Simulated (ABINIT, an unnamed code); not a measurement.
# How the form of the self-energy moves the gap of K2Te (Fm-3m), part 2 of 2

How much does the gap of K2Te (Fm-3m) depend on the approximation to the self-energy?

ABINIT 10.8.3; LDA and many-body steps on it, plane waves. Known limits of the many-body steps: not at the basis limit; no spin-orbit coupling; coarse k mesh.

So far. Step 3 (Screening, 2×2×2 mesh, 110 bands, screening to 114.3 eV): Local fields lower ε∞ by 20 %. On a Γ-centred mesh this coarse the value itself is usually too large, while a short band sum pulls it down. Step 4 (G0W0, Godby-Needs plasmon pole): The gap on the mesh goes from 1.96 eV to 3.22 eV, a correction of +1.26 eV.

The database entry behind the starting cell differs from later determinations by our own check (0.1 to 0.3 % short, probably kX units), so it need not match the best structure at ambient conditions.

## 5. G0W0, Engel-Farid plasmon pole

Level of this step: G0W0 on LDA, plane waves, norm-conserving pseudopotentials (ABINIT).

File run.abi:

```
acell 3*1.0 Angstrom
rprim 
  -0.000000000000 4.076000000000 4.076000000000
  4.076000000000 -0.000000000000 4.076000000000
  4.076000000000 4.076000000000 -0.000000000000
ntypat 2
znucl 19 52
natom 3
typat 1 1 2
xred 
  0.250000000000 0.250000000000 0.250000000000
  0.750000000000 0.750000000000 0.750000000000
  0.000000000000 0.000000000000 0.000000000000
pp_dirpath "pseudos"
pseudos "K.upf, Te.upf"
ecut 39
ngkpt 2 2 2
nshiftk 1
shiftk 0 0 0
kptopt 1
chksymbreak 0
istwfk *1
occopt 1
irdwfk 1
optdriver 4
nband 110
gwcalctyp 0
ecutsigx 39
symsigma 1
nkptgw 2
kptgw 
  0.5000000000 0.0000000000 0.0000000000
  0.0000000000 0.0000000000 0.0000000000
bdgw 
  20 23
  19 24
ecuteps 4.2
irdscr 1
ppmodel 4
indata_prefix "in"
outdata_prefix "out"
tmpdata_prefix "tmp"
```

The run is started by

```bash
$ OMP_NUM_THREADS=1 mpirun -n 4 abinit run.abi > log
```

Numbers of over 12 decimals in the logs are rounded to 6 here.

What it wrote:

```text
.Version 10.8.3 of ABINIT. v10.8.2 released Aug 2026.

 Symmetries : space group Fm -3 m (#225); Bravais cF (face-center cubic)
[... echo of the input left out ...]
== DATASET  1 ==================================================================
-   mpi_nproc: 4, omp_nthreads: 1 (-1 if OMP is not activated)

--- !DatasetInfo
iteration_state: {dtset: 1, }
dimensions: {natom: 3, nkpt: 3, mband: 110, nsppol: 1, nspinor: 1, nspden: 1, mpw: 10777, }
cutoff_energies: {ecut:  39.0, pawecutdg:  -1.0, }
electrons: {nelect:   4.20000000E+01, charge:   0.00000000E+00, occopt:   1.00000000E+00, tsmear:   1.00000000E-02, }

 SIGMA: Calculation of the GW corrections

 Based on a program developped by R.W. Godby, V. Olevano, G. Onida, and L. Reining.
 Incorporated in ABINIT by V. Olevano, G.-M. Rignanese, and M. Torrent.
.Using double precision arithmetic ; gwpc =  8

[... cell and pseudopotentials left out ...]
--------------------------------------------------------------------------------

 ==== K-mesh for the wavefunctions ====
 Number of points in the irreducible wedge :     3
[... list of points left out ...]
 Together with 48 symmetry operations and time-reversal symmetry
 yields     8 points in the full Brillouin Zone.

 ==== Q-mesh for screening function ====
 Number of points in the irreducible wedge :     3
[... list of points left out ...]
 Together with 48 symmetry operations and time-reversal symmetry
 yields     8 points in the full Brillouin Zone.

 vcoul_init : cutoff-mode = AUXILIARY_FUNCTION
 q-points for optical limit:   1
     1)      0.000010    0.000020    0.000030
 setmesh: FFT mesh size selected  =    64x   64x   64
          total number of points  =       262144

 Number of electrons calculated from density =   42.0000; Expected =   42.0000
[...]
number of omega for Sigma on real axis              0
 max omega for Sigma on real axis  [eV]           0.00
 zcut for avoiding poles [eV]                     0.10

 EPSILON^-1 parameters (SCR file):
 dimension of the eps^-1 matrix on file            339
 dimension of the eps^-1 matrix used               339
 number of plane-waves for wavefunctions         10777
 number of bands                                   110
 number of q-points in IBZ                           3
 number of frequencies                               2
 number of real frequencies                          1
 number of imag frequencies                          1

 matrix elements of self-energy operator (all in [eV])

 Perturbative Calculation

--- !SelfEnergy_ee
iteration_state: {dtset: 1, }
kpoint     : [   0.500,    0.000,    0.000, ]
spin       : 1
KS_gap     :    3.786
QP_gap     :    5.231
Delta_QP_KS:    1.445
data: !SigmaeeData |
     Band     E0 <VxcDFT>   SigX SigC(E0)      Z dSigC/dE  Sig(E)    E-E0       E
       20   1.353 -11.612 -13.582   1.322   0.798  -0.253 -12.129  -0.517   0.836
       21   1.353 -11.612 -13.582   1.322   0.798  -0.253 -12.129  -0.517   0.836
       22   5.139  -7.490  -3.309  -3.058   0.827  -0.209  -6.562   0.928   6.067
[...]
--- !SelfEnergy_ee
iteration_state: {dtset: 1, }
kpoint     : [   0.000,    0.000,    0.000, ]
spin       : 1
KS_gap     :    2.020
QP_gap     :    3.296
Delta_QP_KS:    1.276
data: !SigmaeeData |
     Band     E0 <VxcDFT>   SigX SigC(E0)      Z dSigC/dE  Sig(E)    E-E0       E
[...]
23   6.207  -8.430  -3.601  -3.073   0.822  -0.216  -6.986   1.445   7.651
       24   6.207  -8.430  -3.601  -3.073   0.822  -0.216  -6.986   1.445   7.651

== END DATASET(S) ==============================================================
================================================================================

 -outvars: echo values of variables after computation  --------
           etotal      0.0000000000E+00
            nband         110
             nkpt           3
          spgroup         225
 [... the other variables as echoed above ...]

 Calculation completed.
```

Numbers from this step:

| Property | Result |
| --- | --- |
| G0W0 gap on the points computed | 3.248 eV |
| starting gap on the mesh | 1.962 eV |
| k of the valence top | 0.5, 0, 0 |
| k of the conduction bottom | 0, 0, 0 |
| Z at the valence top | 0.798 |
| Z at the conduction bottom | 0.831 |
| least direct G0W0 gap on the computed points | 3.296 eV |

Against G0W0 in ABINIT (2×2×2 mesh, 110 bands, screening to 114.3 eV, Godby-Needs plasmon pole), the gap moves by +0.028 eV.

## 6. G0W0, von der Linden-Horsch plasmon pole

run.abi, as its differences from that of step 5:

```diff
@@ -38,3 +38,3 @@
 irdscr 1
-ppmodel 4
+ppmodel 3
 indata_prefix "in"
```

What it wrote:

```text
.Version 10.8.3 of ABINIT. v10.8.2 released Aug 2026.

 Symmetries : space group Fm -3 m (#225); Bravais cF (face-center cubic)
[... echo of the input left out ...]
== DATASET  1 ==================================================================
-   mpi_nproc: 4, omp_nthreads: 1 (-1 if OMP is not activated)

--- !DatasetInfo
iteration_state: {dtset: 1, }
dimensions: {natom: 3, nkpt: 3, mband: 110, nsppol: 1, nspinor: 1, nspden: 1, mpw: 10777, }
cutoff_energies: {ecut:  39.0, pawecutdg:  -1.0, }
[...]
Band     E0 <VxcDFT>   SigX SigC(E0)      Z dSigC/dE  Sig(E)    E-E0       E
[...]
23   6.207  -8.430  -3.601  -3.326   0.902  -0.109  -7.074   1.356   7.563
       24   6.207  -8.430  -3.601  -3.326   0.902  -0.109  -7.074   1.356   7.563

== END DATASET(S) ==============================================================
================================================================================

 -outvars: echo values of variables after computation  --------
           etotal      0.0000000000E+00
            nband         110
             nkpt           3
          spgroup         225
 [... the other variables as echoed above ...]

 Calculation completed.
```

Numbers from this step:

```yaml
g0w0_gap_on_the_points_computed: 3.429 eV
starting_gap_on_the_mesh: 1.962 eV
k_of_the_valence_top: 0.5, 0, 0
k_of_the_conduction_bottom: 0, 0, 0
least_direct_g0w0_gap_on_the_computed_points: 3.482 eV
```

Against G0W0 in ABINIT (2×2×2 mesh, 110 bands, screening to 114.3 eV, Godby-Needs plasmon pole), the gap moves by +0.209 eV.

## 7. One-shot Hartree-Fock

This step: one-shot Hartree-Fock on LDA, plane waves, norm-conserving pseudopotentials.

run.abi, as its differences from that of step 6:

```diff
@@ -25,4 +25,4 @@
 optdriver 4
-nband 110
-gwcalctyp 0
+nband 25
+gwcalctyp 5
 ecutsigx 39
@@ -36,5 +36,4 @@
   19 24
-ecuteps 4.2
-irdscr 1
-ppmodel 3
+ixc_sigma 40
+fftgw 31
 indata_prefix "in"
```

What it wrote:

```text
.Version 10.8.3 of ABINIT. v10.8.2 released Aug 2026.

 Symmetries : space group Fm -3 m (#225); Bravais cF (face-center cubic)
[... echo of the input left out ...]
== DATASET  1 ==================================================================
-   mpi_nproc: 4, omp_nthreads: 1 (-1 if OMP is not activated)

--- !DatasetInfo
iteration_state: {dtset: 1, }
dimensions: {natom: 3, nkpt: 3, mband: 25, nsppol: 1, nspinor: 1, nspden: 1, mpw: 10777, }
cutoff_energies: {ecut:  39.0, pawecutdg:  -1.0, }
[...]
Band     E0 <VxcDFT>   SigX SigC(E0)      Z dSigC/dE  Sig(E)    E-E0       E
[...]
23   6.207  -8.430  -3.601   0.000   1.000   0.000  -3.601   4.830  11.037
       24   6.207  -8.430  -3.601   0.000   1.000   0.000  -3.601   4.830  11.037

== END DATASET(S) ==============================================================
================================================================================

 -outvars: echo values of variables after computation  --------
           etotal      0.0000000000E+00
            nband          25
             nkpt           3
          spgroup         225
 [... the other variables as echoed above ...]

 Calculation completed.
```

This step gave:

```
quasiparticle gap on the points computed              : 7.713 eV
starting gap on the mesh                              : 1.962 eV
k of the valence top                                  : 0.5, 0, 0
k of the conduction bottom                            : 0, 0, 0
least direct quasiparticle gap on the computed points : 7.747 eV
```

Against G0W0 in ABINIT (2×2×2 mesh, 110 bands, screening to 114.3 eV, Godby-Needs plasmon pole), the gap moves by +4.493 eV.

## 8. Side by side

```tsv
run	mesh	bands	screening cutoff (eV)	DFT gap (eV)	gap on the mesh (eV)	direct (eV)	ε∞ used
G0W0, Godby-Needs plasmon pole	2×2×2	110	114.3	1.962	3.220	3.269	4.80
G0W0, Engel-Farid plasmon pole	2×2×2	110	114.3	1.962	3.248	3.296	4.80
G0W0, von der Linden-Horsch plasmon pole	2×2×2	110	114.3	1.962	3.429	3.482	4.80
one-shot Hartree-Fock	2×2×2	-	-	1.962	7.713	7.747	-
```

## 9. Summary of results

```json
{
 "G0W0, Godby-Needs plasmon pole": "3.220 eV",
 "G0W0, Engel-Farid plasmon pole": "3.248 eV",
 "G0W0, von der Linden-Horsch plasmon pole": "3.429 eV",
 "one-shot Hartree-Fock": "7.713 eV",
 "known limits": "not at the basis limit; no spin-orbit coupling; coarse k mesh"
}
```

In words: G0W0, Engel-Farid plasmon pole: +0.028 eV against G0W0, Godby-Needs plasmon pole. G0W0, von der Linden-Horsch plasmon pole: +0.209 eV against G0W0, Godby-Needs plasmon pole. One-shot Hartree-Fock: +4.493 eV against G0W0, Godby-Needs plasmon pole. Bare exchange alone opens the gap to 7.71 eV; against G0W0, correlation takes back 4.49 eV. Bands and cutoff are finite, so the gap is not at the basis limit. The miss can reach some tenths of an eV and take either sign; the mesh is an error of its own. In the G0W0 runs levels were corrected at 2 k points alone, so a gap called «on the mesh» is the least over those, and an edge elsewhere would be missed. The 2×2×2 mesh is coarse for this cell, which bears on the long-range parts of exchange and screening. The many-body steps are scalar-relativistic: spin-orbit coupling is not in them.

[Paths, hosts, dates, memory and timing lines, banners, echoed tables and standing remarks are left out of the program output.]

[Logs are printed without paths, hosts, clocks, repeated set-up lines and the standing remarks that a program may print on its own settings, such as how far it seeks lower states.]

[Runs of the session that timed out or met a known fault of the program may be left out.]

[Hosts, paths, dates, database ids (printed as entryN), source tags and the programs' standing remarks are cut or masked in the printed files.]

[G0W0 gaps are taken among the corrected bands and points alone; a level outside them can change the order at an edge.]

[Where the unnamed code stands beside ABINIT at settings called matched, ABINIT's density can come from a denser mesh and the files from another edition; pairs whose starting gaps differed by over 0.03 eV were left out, so agreement reads better than it is.]
